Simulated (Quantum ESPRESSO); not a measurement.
# Angle-resolved view of trilayer T-MgBr2, part 5 of 5

Wanted: the bands by layer, the work function or ionisation potential, and valence spectra of trilayer T-MgBr2.

Quantum ESPRESSO 7.5; DFT, PBEsol, plane waves, ultrasoft GBRV pseudopotentials, scalar-relativistic (the session's first sound run).

So far, gap on the k-mesh (eV): step 2 (relaxing the atoms) 4.55; step 3 (self-consistent run) 4.54; step 6 (with spin–orbit coupling: self-consistent run) 4.37.

## Step 8: With spin–orbit coupling

Level of this step: DFT, PBEsol, plane waves, norm-conserving PseudoDojo pseudopotentials, with spin-orbit coupling (Quantum ESPRESSO).

Spin–orbit coupling splits and shifts levels of heavy atoms, so the bands are solved again with spinors.

bands.in

```
&control
  calculation = 'bands'
  prefix = 'pes'
  outdir = './tmp'
  pseudo_dir = './pp'
  verbosity = 'high'
/
&system
  ibrav = 0
  nat = 9
  ntyp = 2
  ecutwfc = 84.0
  ecutrho = 336.0
  occupations = 'smearing'
  nbnd = 100
  smearing = 'fd'
  degauss = 0.00147
  noncolin = .true.
  lspinorb = .true.
/
&electrons
  conv_thr = 5.4e-08
  mixing_beta = 0.3
  electron_maxstep = 120
  mixing_mode = 'local-TF'
  diago_full_acc = .true.
/
ATOMIC_SPECIES
Br 79.9040 Br.upf
Mg 24.3050 Mg.upf
CELL_PARAMETERS angstrom
 3.810000230 0.000000000 0.000000000
 -1.905000110 3.299555450 0.000000000
 0.000000000 0.000000000 30.650000220
ATOMIC_POSITIONS crystal
Br 0.333333330 0.666666670 0.753130110
Mg 0.000000000 0.000000000 0.704104920
Br 0.666666670 0.333333330 0.655192750
Br 0.333333330 0.666666670 0.548940730
Mg 0.000000000 0.000000000 0.500000000
Br 0.666666670 0.333333330 0.451059270
Br 0.333333330 0.666666670 0.344807250
Mg 0.000000000 0.000000000 0.295895080
Br 0.666666670 0.333333330 0.246869890
K_POINTS crystal
61
 0.33333333 0.33333333 0.00000000 1
 0.31666667 0.31666667 0.00000000 1
 0.30000000 0.30000000 0.00000000 1
 0.28333333 0.28333333 0.00000000 1
 0.26666667 0.26666667 0.00000000 1
 0.25000000 0.25000000 0.00000000 1
 ! [... 53 more points ...]
 0.34166667 0.31666667 0.00000000 1
 0.33333333 0.33333333 0.00000000 1
```

Launch:

```console
$ OMP_NUM_THREADS=1 mpirun -n 4 pw.x -nk 4 -in bands.in > bands.out
```

The program printed:

```text
[banner, memory and clock lines left out]
Program PWSCF v.7.5 starts

          URL

     Atomic positions and unit cell read from directory:
     ./tmp/pes.save/

     Message from routine setup:
     using ibrav=0 with symmetry is DISCOURAGED, use correct ibrav instead

     G-vector sticks info

     bravais-lattice index     =            0
     lattice parameter (alat)  =       7.1999  a.u.
     unit-cell volume          =    2600.2046 (a.u.)^3
     number of atoms/cell      =            9
     number of atomic types    =            2
     number of electrons       =        72.00
     number of Kohn-Sham states=          100
     kinetic-energy cutoff     =      84.0000  Ry
     charge density cutoff     =     336.0000  Ry
     Exchange-correlation= PBESOL
                           (   1   4  10   8   0   0   0)
     Non magnetic calculation with spin-orbit

     celldm(1)=   7.199857  celldm(2)=   0.000000  celldm(3)=   0.000000
     celldm(4)=   0.000000  celldm(5)=   0.000000  celldm(6)=   0.000000

     crystal axes: (cart. coord. in units of alat)
               a(1) = (   1.000000   0.000000   0.000000 )
               a(2) = (  -0.500000   0.866025   0.000000 )
               a(3) = (   0.000000   0.000000   8.044619 )

     reciprocal axes: (cart. coord. in units 2 pi/alat)
               b(1) = (  1.000000  0.577351 -0.000000 )
               b(2) = (  0.000000  1.154701  0.000000 )
               b(3) = (  0.000000 -0.000000  0.124307 )

     PseudoPot. # 1 for Br read from file:
     ./pp/Br.upf
     Pseudo is Norm-conserving + core correction, Zval =  7.0
     Generated using ONCVPSP code by D. R. Hamann
     Using radial grid of 1110 points, 10 beta functions with:
                l(1) =   0
                l(2) =   0
                l(3) =   1
[...]
PseudoPot. # 2 for Mg read from file:
     ./pp/Mg.upf
     Pseudo is Norm-conserving, Zval = 10.0
     Generated using ONCVPSP code by D. R. Hamann
     Using radial grid of 1510 points,  6 beta functions with:
[...]
l(5) =   1
                l(6) =   1

     atomic species   valence    mass     pseudopotential
     Br                7.00    79.90400     Br( 1.00)
     Mg               10.00    24.30500     Mg( 1.00)

     12 Sym. Ops., with inversion, found

                                    s                        frac. trans.

      isym =  1     identity

 cryst.   s( 1) = (     1          0          0      )
                  (     0          1          0      )
                  (     0          0          1      )

 cart.    s( 1) = (  1.0000000  0.0000000  0.0000000 )
                  (  0.0000000  1.0000000  0.0000000 )
[...]
isym =  2     180 deg rotation - cart. axis [1,0,0]

 cryst.   s( 2) = (     1          0          0      )
[...]
cryst.   s(11) = (     1          1          0      )
[...]
cart.    s(11) = (  0.5000000  0.8660258  0.0000000 )
[...]
isym = 12     inv. 180 deg rotation - cryst. axis [1,1,0]

 cryst.   s(12) = (     0         -1          0      )
[...]
cart.    s(12) = (  0.5000000 -0.8660258  0.0000000 )
                  ( -0.8660250 -0.5000000  0.0000000 )
                  (  0.0000000  0.0000000  1.0000000 )

   Cartesian axes

     site n.     atom                  positions (alat units)
         1        Br     tau(   1) = (  -0.0000000   0.5773500   6.0586448  )
         2        Mg     tau(   2) = (   0.0000000   0.0000000   5.6642558  )
         3        Br     tau(   3) = (   0.5000000   0.2886750   5.2707760  )
         4        Br     tau(   4) = (  -0.0000000   0.5773500   4.4160190  )
         5        Mg     tau(   5) = (   0.0000000   0.0000000   4.0223095  )
[...]
8        Mg     tau(   8) = (   0.0000000   0.0000000   2.3803632  )
[...]
Crystallographic axes

     site n.     atom                  positions (cryst. coord.)
[...]
2        Mg     tau(   2) = (  0.0000000  0.0000000  0.7041049  )
[...]
5        Mg     tau(   5) = (  0.0000000  0.0000000  0.5000000  )
[...]
7        Br     tau(   7) = (  0.3333333  0.6666667  0.3448073  )
         8        Mg     tau(   8) = (  0.0000000  0.0000000  0.2958951  )
         9        Br     tau(   9) = (  0.6666667  0.3333333  0.2468699  )

     number of k points=    61  Fermi-Dirac smearing, width (Ry)=  0.0015
                       cart. coord. in units 2pi/alat
        k(    1) = (   0.3333333   0.5773505   0.0000000), wk =   0.0163934
        k(    2) = (   0.3166667   0.5484830   0.0000000), wk =   0.0163934
        k(    3) = (   0.3000000   0.5196155   0.0000000), wk =   0.0163934
[...]
cryst. coord.
[...]
k(   60) = (   0.3416667   0.3166667   0.0000000), wk =   0.0163934
        k(   61) = (   0.3333333   0.3333333   0.0000000), wk =   0.0163934

     Dense  grid:   269977 G-vectors     FFT dimensions: (  45,  45, 360)

     Dynamical RAM for                 wfc:     103.16 MB

     Dynamical RAM for     wfc (w. buffer):     103.16 MB

     Dynamical RAM for           str. fact:       8.24 MB

     Dynamical RAM for           local pot:       0.00 MB

     Dynamical RAM for          nlocal pot:     126.89 MB

     Dynamical RAM for                qrad:       7.71 MB

     Dynamical RAM for          rho,v,vnew:     116.18 MB

     Dynamical RAM for           G-vectors:      17.51 MB

     Dynamical RAM for          h,s,v(r/c):       1.83 MB

     Dynamical RAM for          <psi|beta>:       0.75 MB

     Dynamical RAM for                 psi:     206.33 MB

     Dynamical RAM for                hpsi:     206.33 MB

     Dynamical RAM for      wfcinit/wfcrot:     154.98 MB

     The potential is recalculated from file :
     ./tmp/pes.save/charge-density

     Starting wfcs are   78 randomized atomic wfcs +   22 random wfcs

     Band Structure Calculation
     Davidson diagonalization with overlap

     Computing kpt #:     1  of    16 on this pool

     Computing kpt #:     2  of    16 on this pool

     Computing kpt #:     3  of    16 on this pool
     c_bands:  2 eigenvalues not converged

     Computing kpt #:     4  of    16 on this pool
```

The job ended after 8.9 min (4 MPI ranks of Arm Neoverse V2, shared host).

The run was cut off at its time limit.

## Step 9: Results

```json
{
  "ionisation potential": "7.33 eV",
  "electron affinity (Kohn–Sham)": "2.78 eV"
}
```

What this shows: The valence top of trilayer T-MgBr2 lies 7.33 eV below the vacuum and the lowest empty level 2.78 eV without spin–orbit coupling (7.15 and 2.78 eV with it). The gap on the path is nearly direct (the least direct gap, at Γ, is within 0.03 eV). The in-plane lattice is the parent's, not this functional's own, and band edges are sensitive to such strain. The affinity uses the Kohn–Sham gap, which is too small, so the true affinity is lower and the true ionisation potential usually higher.

[Logs are printed without paths, hosts, clocks, repeated set-up lines and the standing remarks that a program may print on its own settings, such as how far it seeks lower states.]

[Hosts, paths, dates, database ids (printed as entryN), source tags and the programs' standing remarks are cut or masked in the printed files.]

[Maps of the electrostatic potential energy from the unnamed code leave out the sawtooth potential of an applied field or a dipole correction, so their vacuum need not be flat; work functions include it.]
